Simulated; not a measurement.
# Angle-resolved view of bilayer T-CdI2, part 2 of 3

Wanted: the bands by layer, the work function or ionisation potential, and valence spectra of bilayer T-CdI2.

DFT, PBEsol, plane-wave PAW, default files, scalar-relativistic (the session's first sound run).

So far, gap on the k-mesh (eV): step 2 (relaxing the atoms) 2.40.

## (3) Bands by layer

This is the main run. States are solved along the surface zone's path and weighed by where they lie along the normal, since photoemission sees the top layers.

Input file input.yaml:

```yaml
crystal:
  lattice:
    - [4.2440000002, 0.0, 0.0]
    - [-2.1220000001, 3.6754118138, 0.0]
    - [0.0, 0.0, 25.2775256]
  atoms:
    - { symbol: I, position: [0.3333333333, 0.6666666667, 0.6943067769] }
    - { symbol: Cd, position: [0.0, 0.0, 0.6278310515] }
    - { symbol: I, position: [0.6666666667, 0.3333333333, 0.5614941576] }
    - { symbol: I, position: [0.3333333333, 0.6666666667, 0.4385058424] }
    - { symbol: Cd, position: [0.0, 0.0, 0.3721689485] }
    - { symbol: I, position: [0.6666666667, 0.3333333333, 0.3056932231] }
kpoints:
  mp_grid: { grid: [6, 6, 1] }
scf:
  occupations: { method: fermi_dirac, width: 0.02 }
  n_extra_bands: 12
hamiltonian:
  xc: pbesol
  pseudopotentials: { kind: paw }
output:
  forces: true
  write_potential: true
  volumetric_format: []
  efg: { contact_densities: true }
  dos:
    projected: true
    de: 0.05
    e_range: [-30, 12]
    method: { smearing: { sigma: 0.12, scheme: gaussian } }
  eigenstates:
    kpoints:
      - [0.33333333, 0.33333333, 0.0]
      - [0.31666667, 0.31666667, 0.0]
      - [0.3, 0.3, 0.0]
      - [0.28333333, 0.28333333, 0.0]
      - [0.26666667, 0.26666667, 0.0]
      - [0.25, 0.25, 0.0]
      # [... 40 more points ...]
      - [0.36666667, 0.26666667, 0.0]
      - [0.35, 0.3, 0.0]
    e_range: [-8.0, 6.0]
    unfold:
      supercell_matrix: [[1, 0, 0], [0, 1, 0], [0, 0, 1]]
      layers:
        axis: 3
        edges: [0.14745, 0.405337, 0.405437, 0.594562, 0.594662, 0.85255]
```

Command:

```bash
> dft run input.yaml --threads 4 --pin off --max-ram 12288MiB --backend cpu --events-out ev --progress --plain --runs-dir out
```

Numbers of over 12 decimals in the logs are rounded to 6 here.

The log of the run:

```text
[...]
Cd, I: output.efg is read without spin–orbit coupling, which moves field gradients at and beside such atoms by some per cent and up to a factor of two; PAW files take it under magnetization.noncollinear and magnetization.spin_orbit
[...]
Crystal: 6 atoms, lattice volume = 394.290 Å³
Basis set: ecut = 420 eV, 7675 PW (Γ), exchange–correlation on 60×60×360 points (8 copies of the dense FFT grid, shifted against one another)
Bands: 66, of which v1, the nominal top of the filled ones, is band 54 counted from 1 (53 counted from 0)
Symmetry: 12 space group operations
[...]
k-points: 7 of 36
[...]
SCF iter   1: F=—  HF=-46100.598424 eV  |F-HF|=—  |Δ(HF+E_count)|=         —  Δρ=2.39e-3  dr2=2.43e-2  ethr=1.77e-3  ⟨swp⟩=13.6  Hψ=2385  notcnv=0  defer=2
[...]
SCF iter   8: F=-46100.591781 eV  HF=-46100.591781 eV  |F-HF|=4.44e-9  |Δ(HF+E_count)|=   2.26e-7  Δρ=9.16e-7  dr2=5.98e-9  ethr=8.46e-11  ⟨swp⟩=12.0  Hψ=3068  notcnv=0
SCF 1 converged in 8 iterations: F = -46100.591781 eV  dr2 = 5.98e-9
[...]
NSCF: frozen V_eff on 48 k-points
SCF converged after 8 iterations
an eigenvalue changed by more than its tolerance at an iteration that met the thresholds in force, so the SCF went on 1 time: the last check found none over its tolerance
Free energy (F): -46100.591781 eV
[...]
Internal energy: -46100.591781 eV  (E = F + TS)
E sigma→0 (E₀):  -46100.591781 eV
Fermi energy:    1.658430 eV
[...]
--- Forces (eV/Å), atoms counted from 1 ---
  atom   1  I      0.00000000    -0.00000000     0.06495135
  atom   2  Cd     0.00000000     0.00000000     0.03095193
  atom   3  I     -0.00000000     0.00000000     0.04780248
  atom   4  I      0.00000000    -0.00000000    -0.04780248
  atom   5  Cd    -0.00000000    -0.00000000    -0.03095193
  atom   6  I      0.00000000     0.00000000    -0.06495135
  max |Σ_I F_I| component: 2.31e-18 eV/Å
--- PAW observables at the nuclei: V_zz in 10²¹ V/m², potentials from the cell's mean, atoms counted from 1 ---
  atom   1  I  V_zz =    -8.188124   η = 0.0000   by run symmetry: allowed
            electrostatic potential = -8881.603610 V   contact ρ = 1601687.136949 e/Å³
  atom   2  Cd V_zz =    +0.387124   η = 0.0000   by run symmetry: allowed
            electrostatic potential = -7697.332013 V   contact ρ = 1034363.473133 e/Å³
  atom   3  I  V_zz =    -7.696239   η = 0.0000   by run symmetry: allowed
            electrostatic potential = -8881.562730 V   contact ρ = 1601690.088215 e/Å³
  atom   4  I  V_zz =    -7.696239   η = 0.0000   by run symmetry: allowed
            electrostatic potential = -8881.562730 V   contact ρ = 1601690.088215 e/Å³
  atom   5  Cd V_zz =    +0.387124   η = 0.0000   by run symmetry: allowed
            electrostatic potential = -7697.332013 V   contact ρ = 1034363.473133 e/Å³
  atom   6  I  V_zz =    -8.188124   η = 0.0000   by run symmetry: allowed
            electrostatic potential = -8881.603610 V   contact ρ = 1601687.136949 e/Å³
--- Band table (eV; the first three rows and the last of 7) ---
  k-point 0: bands = [... 50 lower, 0.3124, 0.3124, 0.4241, 0.4241, 3.1039, 3.7815, 4.7451, 4.7972, ... 8 higher]
  k-point 1: bands = [... 50 lower, -0.2420, 0.2749, 0.3113, 0.4479, 3.7286, 3.9330, 5.4267, 5.5743, ... 8 higher]
  k-point 2: bands = [... 50 lower, -0.2215, 0.1254, 0.1912, 0.3704, 3.1334, 3.4935, 5.5053, 5.5895, ... 8 higher]
  k-point 6: bands = [... 50 lower, -0.4831, -0.4831, 0.1357, 0.1357, 3.3005, 3.8761, 6.2874, 6.2874, ... 8 higher]
```

It took 22 s on 4 threads of Arm Neoverse V1, shared host; peak memory 1.2 GiB; 84 s of CPU time.

In the SCF lines HF is the Harris–Foulkes energy and dr2 the Hartree energy of the density residual, in eV; the loop may stop once dr2 is under the threshold and the program's other checks hold. Hψ counts applications of the Hamiltonian.

This step gave:

| Quantity | Value |
| --- | --- |
| free energy | -46100.5918 eV |
| zero of energy | valence-band maximum |
| share of occupied states in no projected shell | 0.0097 of the occupied states in the window |

A(k,E), total over k along the path and E. Zero: valence-band maximum.

Values in eV⁻¹, 12 rows by 16 columns, each cell a mean:
```
3.1 2.8 3.7 3.4 3.6 4.0 5.2 4.8 4.4 4.1 3.3 3.5 3.4 3.7 3.6 3.3
0.3 0.8 0.9 1.4 2.7 2.3 0.4 1.1 2.3 1.7 1.9 1.8 1.8 1.7 0.8 0.3
0.2 0.1 0.1 0.3 0.5 0.8 1.8 1.4 0.5 0.3 0.1 0.1 0.1 0.1 0.1 0.2
1.6 1.7 1.6 1.5 1.3 1.5 1.7 1.5 1.5 1.4 1.5 1.6 1.4 1.6 1.7 1.7
0.0 0.0 0.0 0.0 0.1 0.1 0.1 0.1 0.1 0.1 0.1 0.2 0.4 0.1 0.1 0.1
0.1 0.1 0.1 0.1 0.2 0.2 0.3 0.3 0.2 0.2 0.1 0.1 0.1 0.1 0.1 0.1
2.7 2.7 3.0 4.0 4.7 6.6 7.3 7.1 5.9 3.9 3.5 3.6 3.2 3.3 2.9 2.8
1.7 2.7 3.6 3.4 3.8 1.8 0.9 1.1 2.6 3.8 3.5 3.5 3.5 3.3 2.4 1.7
4.3 3.4 2.3 1.3 0.3 0.6 0.7 0.7 0.4 0.9 1.8 1.8 1.2 1.7 3.1 4.2
1.6 1.7 1.8 1.7 1.6 1.3 1.1 1.2 1.4 1.6 1.7 1.9 2.2 2.0 1.8 1.6
0.1 0.1 0.0 0.0 0.0 0.0 0.0 0.0 0.0 0.0 0.0 0.1 0.1 0.1 0.1 0.1
0.0 0.0 0.0 0.0 0.0 0.0 0.0 0.0 0.0 0.0 0.0 0.0 0.0 0.0 0.0 0.0
```
Columns: k along the path (Å⁻¹) from 0 to 2.34; rows upwards: E (eV) from -6.49 to 6.79.

A(k,E), top over k along the path and E. Zero: valence-band maximum.

Ten even steps from '0' (0.00 eV⁻¹) to '9' (3.19 eV⁻¹), each cell a mean:
```
333443235432123465554433444443
333334542257976433112333332333
000000024300000122222100121000
000000000121012210000122100000
000000000001210000000000000000
111112333211111222100000000011
111110000011111101122111123211
000000000000000000000112100000
000000000000000000000000000000
000000000000000000000000000000
000000000000000000000000000000
222222224568986433334433322222
322224554553225764322222233333
012332235311111234444444322000
333333320000000002211111234433
553221000000000000122110011345
000000111122222111101112111100
222332211111111111123232222322
000000000000000000000000000000
000000000000000000000000000000
000000000000000000000000000000
000000000000000000000000000000
```
Columns: k along the path (Å⁻¹) from 0 to 2.34; rows upwards: E (eV) from -6.49 to 6.79.

A(k,E), middle over k along the path and E. Zero: valence-band maximum.

Values in eV⁻¹, 12 rows by 16 columns, each cell a mean:
```
0.82 0.76 1.13 1.01 0.71 0.74 0.96 0.89 0.85 0.88 0.85 1.03 1.02 1.13 1.26 0.86
0.09 0.22 0.26 0.37 0.81 0.69 0.08 0.32 0.73 0.60 0.71 0.74 0.75 0.69 0.28 0.07
0.07 0.04 0.04 0.09 0.17 0.29 0.72 0.54 0.15 0.10 0.03 0.04 0.04 0.03 0.03 0.06
0.50 0.53 0.49 0.48 0.41 0.47 0.49 0.47 0.48 0.43 0.46 0.46 0.40 0.48 0.54 0.53
0.02 0.02 0.02 0.02 0.02 0.02 0.03 0.03 0.02 0.02 0.03 0.07 0.13 0.04 0.02 0.02
0.03 0.03 0.04 0.06 0.07 0.10 0.13 0.12 0.10 0.08 0.06 0.05 0.05 0.04 0.03 0.03
1.07 1.10 1.29 1.57 1.94 2.73 3.14 3.04 2.44 1.60 1.42 1.45 1.29 1.32 1.13 1.09
0.64 1.02 1.30 1.23 1.48 0.76 0.32 0.43 1.04 1.44 1.36 1.38 1.34 1.28 0.85 0.62
1.68 1.31 0.95 0.68 0.11 0.15 0.18 0.18 0.11 0.42 0.76 0.69 0.46 0.64 1.29 1.64
0.57 0.59 0.62 0.56 0.51 0.45 0.39 0.43 0.47 0.53 0.59 0.69 0.79 0.72 0.62 0.56
0.03 0.02 0.02 0.01 0.01 0.01 0.01 0.01 0.01 0.01 0.02 0.03 0.03 0.03 0.03 0.03
0.01 0.01 0.01 0.01 0.00 0.00 0.00 0.00 0.00 0.00 0.01 0.01 0.01 0.01 0.01 0.01
```
Columns: k along the path (Å⁻¹) from 0 to 2.34; rows upwards: E (eV) from -6.49 to 6.79.

Peaks of A(k,E) at the labelled points: for each region the eleven nearest the zero at most, each over 6 % of that point's highest, and the highest may be left out; weight and spread sum the levels within three half widths or 0.3 eV, so near peaks share levels. Peaks of the spectral function, the first 40 of 99 rows:

```tsv
point	weight on	E (eV)	A (1/eV)	weight near the peak	rms spread of levels (eV)
K	total	-3.95	7.21	2	0.067
K	total	-3.83	7.038	2	0.067
K	total	-2.73	13.07	2	0
K	total	-2.31	18.87	3	0.008
K	total	-2.01	6.874	2	0.149
K	total	-0.93	12.86	2	0
K	total	-0.31	12.81	2	0
K	total	2.85	6.418	1	0
K	total	3.43	6.415	1	0
K	total	5.83	12.39	2	0
K	total	6.67	12.59	2	0
K	top	-3.95	2.248	0.661	0.067
K	top	-3.83	2.449	0.661	0.067
K	top	-2.73	3.355	0.509	0
K	top	-2.31	6.41	1.024	0.008
K	top	-2.01	1.874	0.558	0.149
K	top	-0.93	4.489	0.699	0
K	top	-0.31	3.561	0.555	0
K	top	2.85	2.121	0.33	0
K	top	3.43	2.255	0.352	0
K	top	5.83	4.446	0.717	0
K	top	6.67	4.777	0.759	0
K	middle	-3.95	2.711	0.677	0.066
K	middle	-3.83	2.136	0.677	0.066
K	middle	-2.73	6.358	0.981	0
K	middle	-2.31	6.047	0.951	0.009
K	middle	-2.01	3.122	0.883	0.149
K	middle	-0.93	3.877	0.6	0
K	middle	-0.31	5.676	0.889	0
K	middle	2.85	2.173	0.339	0
K	middle	3.43	1.903	0.296	0
K	middle	5.83	3.487	0.563	0
K	middle	6.67	3.004	0.477	0
Γ	total	-3.71	6.374	1	0
Γ	total	-3.15	6.284	1	0
Γ	total	-1.29	6.487	1	0
Γ	total	-0.49	15.39	5	0.067
Γ	total	-0.35	21.49	7	0.135
Γ	total	-0.13	16.06	7	0.141
Γ	total	-0.03	15.51	4	0.056
```

The DOS has structure finer than the step of the table below, so its rows give means over 1 eV, whole bins alone (the curve runs from -14.0 to 6.99 eV). Peaks (eV: height): total -11.5: 20.7, -7.3: 56.9, -0.3: 12.2, 6.7: 10.7; I 5p -1.9: 6.94, -1.4: 7.28, -0.7: 9.86, -0.3: 11.8; Cd 4d -7.3: 55.5; I 5s -11.5: 19.7; Cd 5s -11.9: 0.395, -3.9: 2.64, 3.0: 2.56, 3.4: 2.41.

* holds the states left over by the projection beside any projected weight of its own. The DOS by E, zero at the valence-band maximum; means over each step; values in states/eV/cell:

```tsv
E (eV)	total	I 5p	Cd 4d	I 5s	Cd 5s	Cd 5p*
-13	3.1e-4	0	0	2.6e-4	5.1e-5	0
-12	4.81	0.0400	0.0916	4.43	0.233	0.00710
-11	3.19	0.0153	0.107	3.05	0.0198	0.00595
-10	0	0	0	0	0	0
-9	0	0	0	0	0	0
-8	3.85	0.103	3.72	0.0152	0.00165	0.00389
-7	16.2	0.261	15.7	0.171	0.00967	0.0113
-6	0	0	0	0	0	0
-5	0	0	0	0	0	0
-4	3.32	2.01	0.0452	0.119	1.12	0.0204
-3	2.92	2.55	0.0286	0.0678	0.205	0.0761
-2	5.39	5.08	0.0494	0.0222	0.0478	0.187
-1	7.24	6.92	0.113	0.0158	0.0246	0.172
0	5.13	4.95	0.126	0.00317	0.00962	0.0366
1	0	0	0	0	0	0
2	0.190	0.0658	3.2e-4	0.00252	0.104	0.0179
3	3.56	1.33	0.00343	0.0695	1.79	0.368
4	0.354	0.0947	1.8e-4	0.00944	0.125	0.125
5	1.98	0.0537	2.2e-4	0.00596	0.0513	1.86
6	7.06	0.166	0.00120	0.00643	0.0577	6.82
```

This run's widths, added to any smearing of the DOS itself: Gaussian 0.3 eV, Lorentzian 0.05 eV. Intensity against binding energy, zero at the valence-band maximum; values in % of the maximum within 13 eV:

```tsv
binding energy (eV)	21.2 eV	60 eV	1486.7 eV	8047.8 eV	9251.7 eV
-1.0	0.266	0.0128	0.0482	0.194	0.179
-0.5	0.806	0.0289	0.137	0.577	0.534
0.0	25.9	0.754	4.23	18.4	17.0
0.5	42.1	1.19	6.83	29.8	27.6
1.0	31.4	0.812	4.97	22.0	20.4
1.5	30.9	0.642	4.82	22.0	20.4
2.0	27.7	0.601	4.35	19.7	18.3
2.5	17.0	0.398	2.71	12.2	11.3
3.0	14.2	0.330	2.33	10.7	9.96
3.5	12.1	0.381	2.56	13.3	12.7
4.0	12.3	0.442	2.63	13.3	12.6
4.5	0.455	0.0621	0.131	0.455	0.425
5.0	0.210	0.0766	0.0996	0.199	0.179
5.5	0.201	0.120	0.135	0.189	0.164
6.0	0.283	0.227	0.237	0.263	0.222
6.5	0.659	0.617	0.626	0.600	0.493
7.0	16.5	16.5	16.6	15.0	12.2
7.5	79.9	79.5	79.5	69.6	56.0
8.0	1.94	1.90	1.90	1.72	1.39
8.5	0.370	0.351	0.359	0.372	0.312
9.0	0.176	0.161	0.172	0.225	0.197
9.5	0.106	0.0940	0.109	0.203	0.187
10.0	0.0724	0.0638	0.0885	0.261	0.250
10.5	-	0.0516	0.106	0.506	0.498
11.0	-	0.120	0.576	4.00	3.99
11.5	-	2.13	13.4	98.0	98.0
12.0	-	0.311	2.89	22.2	22.2
12.5	-	0.0341	0.189	1.34	1.34
13.0	-	0.0177	0.0490	0.279	0.277
13.5	-	0.0134	0.0298	0.149	0.147
14.0	-	-	-	-	-
```

Maxima picked by a test of local sharpness, so broad peaks and shoulders can be missing; peaks within 0.45 eV of a curve's cut are left out. Valence peaks, by row:

```tsv
photon energy (eV)	binding energy (eV)	height (% of the maximum within 13 eV)	main shell	its share (%)
21.2	7.389	100	Cd 4d	96.5
21.2	3.789	17.5	I 5p	98.43
21.2	2.739	16.84	I 5p	99.06
21.2	1.889	29.21	I 5p	99.22
21.2	1.439	31.63	I 5p	99.29
21.2	0.6895	43.28	I 5p	98.78
21.2	0.2895	47.12	I 5p	98.67
60	7.389	100	Cd 4d	99.92
1487	11.49	13.66	I 5s	91.13
1487	7.389	100	Cd 4d	99.15
1487	1.439	4.928	I 5p	95.94
1487	0.2895	7.679	I 5p	91.72
8048	11.49	100	I 5s	98.32
8048	7.389	87.58	Cd 4d	94.31
8048	3.789	19.17	I 5p	63.34
8048	1.439	22.44	I 5p	97.77
8048	0.6895	30.48	I 5p	97.74
8048	0.2895	33.4	I 5p	98
9252	11.49	100	I 5s	98.53
9252	7.389	70.54	Cd 4d	93.18
9252	3.789	18.22	I 5p	61.76
9252	1.439	20.8	I 5p	97.76
9252	0.6895	28.21	I 5p	97.87
9252	0.2895	30.9	I 5p	98.18
```

From the valence-band maximum. The planar mean, electrostatic potential by z:

```tsv
z (Å)	planar mean, electrostatic potential (eV)
0	6.29
1	6.29
2	6.29
3	6.29
4	6.29
5	6.27
6	5.98
7	1.22
8	-0.606
9	-1.80
10	-1.47
11	-0.0967
12	2.73
13	4.59
14	0.0324
15	-1.46
16	-2.47
17	-1.33
18	0.0165
19	5.57
20	6.25
21	6.29
22	6.29
23	6.29
24	6.29
25	6.29
```

Table of broadened DOS, unweighted empty DOS by E, zero at the valence-band maximum; read off at these points:

```tsv
E (eV)	broadened DOS, unweighted empty DOS (states/eV/cell)
1.500	1.8e-4
1.750	0.00651
2.000	0.0893
2.250	0.484
2.500	1.41
2.750	2.77
3.000	3.94
3.136	4.13
3.250	3.92
3.500	2.50
3.750	0.783
4.000	0.173
4.250	0.198
4.500	0.374
4.750	1.33
5.000	2.74
5.250	2.83
5.500	3.56
5.750	5.68
6.000	7.10
6.250	8.30
```

The spectra weight each projected shell by its atomic cross section (Dirac–Hartree–Slater) and angular factor, for unpolarised light with the analyser at 54.7° from the beam. Broadening, on top of any smearing of the DOS itself: a Gaussian of 0.3 eV and a Lorentzian of 0.05 eV plus 0 times the binding energy (full widths), Fermi edge at 300 K. Each atom is damped by exp[−depth/(λ cos θ)], θ = 0° from the normal, λ from the universal curve. Curves are cut 10 eV under the photon energy, above any shell that the free atom's threshold puts out of reach, or at the lower edge of the window: 10.4 eV at 21.2 eV, 14 eV at 60 eV, 14 eV at 1486.7 eV, 14 eV at 8047.8 eV and 14 eV at 9251.7 eV. A star in tables and legends marks shells that hold the states left over by the projection (1.0 % of the filled ones), a stand-in for orbitals that the files don't project on. Dipole terms alone, which is rough above 3 keV; no background, satellites or final-state effects.

Share of each shell in the spectrum's area (%), by photon energy:

```tsv
shell	21.2 eV	60 eV	1486.7 eV	8047.8 eV	9251.7 eV
I 5s	0.0	1.2	10.0	32.5	35.3
I 5p	68.8	3.3	21.8	41.7	41.9
Cd 5s	0.0	0.1	0.8	2.5	2.7
Cd 4d	31.1	95.4	67.4	23.2	20.0
```

Regions along c: top from 15.0 to 21.6 Å, middle from 10.2 to 15.0 Å.

States with weight above 0.08 nearest the zero at K of the zone, within the window kept, -4.1 to 6.8 eV (levels that the program groups as degenerate share a row):

```tsv
E (eV)	weight, total	weight, top	weight, middle
-3.95	1.00	0.31	0.39
-3.82	1.00	0.35	0.29
-2.73	2.00	0.51	0.98
-2.32	2.00	0.73	0.53
-2.30	1.00	0.29	0.42
-2.00	1.00	0.27	0.47
-0.93	2.00	0.70	0.60
-0.31	2.00	0.56	0.89
2.85	1.00	0.33	0.34
3.43	1.00	0.35	0.30
```

States with weight above 0.08 nearest the zero at Γ of the zone, within the window kept, -4.1 to 6.8 eV (levels that the program groups as degenerate share a row):

```tsv
E (eV)	weight, total	weight, top	weight, middle
-3.71	1.00	0.30	0.39
-3.16	1.00	0.39	0.22
-1.29	1.00	0.33	0.33
-0.49	2.00	0.32	1.35
-0.35	2.00	0.64	0.72
-0.35	1.00	0.30	0.39
-0.14	2.00	0.79	0.41
-0.02	2.00	0.49	1.02
2.66	1.00	0.34	0.33
3.33	1.00	0.37	0.26
```

States with weight above 0.08 nearest the zero at M of the zone, within the window kept, -4.1 to 6.8 eV (levels that the program groups as degenerate share a row):

```tsv
E (eV)	weight, total	weight, top	weight, middle
-1.92	1.00	0.30	0.40
-1.61	1.00	0.24	0.51
-1.42	1.00	0.33	0.35
-1.35	1.00	0.35	0.30
-0.60	1.00	0.30	0.40
-0.41	1.00	0.33	0.34
-0.40	1.00	0.32	0.36
-0.13	1.00	0.25	0.49
2.40	1.00	0.34	0.32
2.58	1.00	0.36	0.28
```

The largest force component on a free atom is 0.065 eV/Å. The relaxation held a dispersion term that this run leaves out, so the two needn't agree; the term doesn't enter the levels.

(Continued in part 3 of 3.)

[Logs are printed without paths, hosts, clocks, repeated set-up lines and the standing remarks that a program may print on its own settings, such as how far it seeks lower states.]

[Hosts, paths, dates, database ids (printed as entryN), source tags and the programs' standing remarks are cut or masked in the printed files.]

[Maps of the electrostatic potential energy from the program leave out the sawtooth potential of an applied field or a dipole correction, so their vacuum need not be flat; work functions include it.]
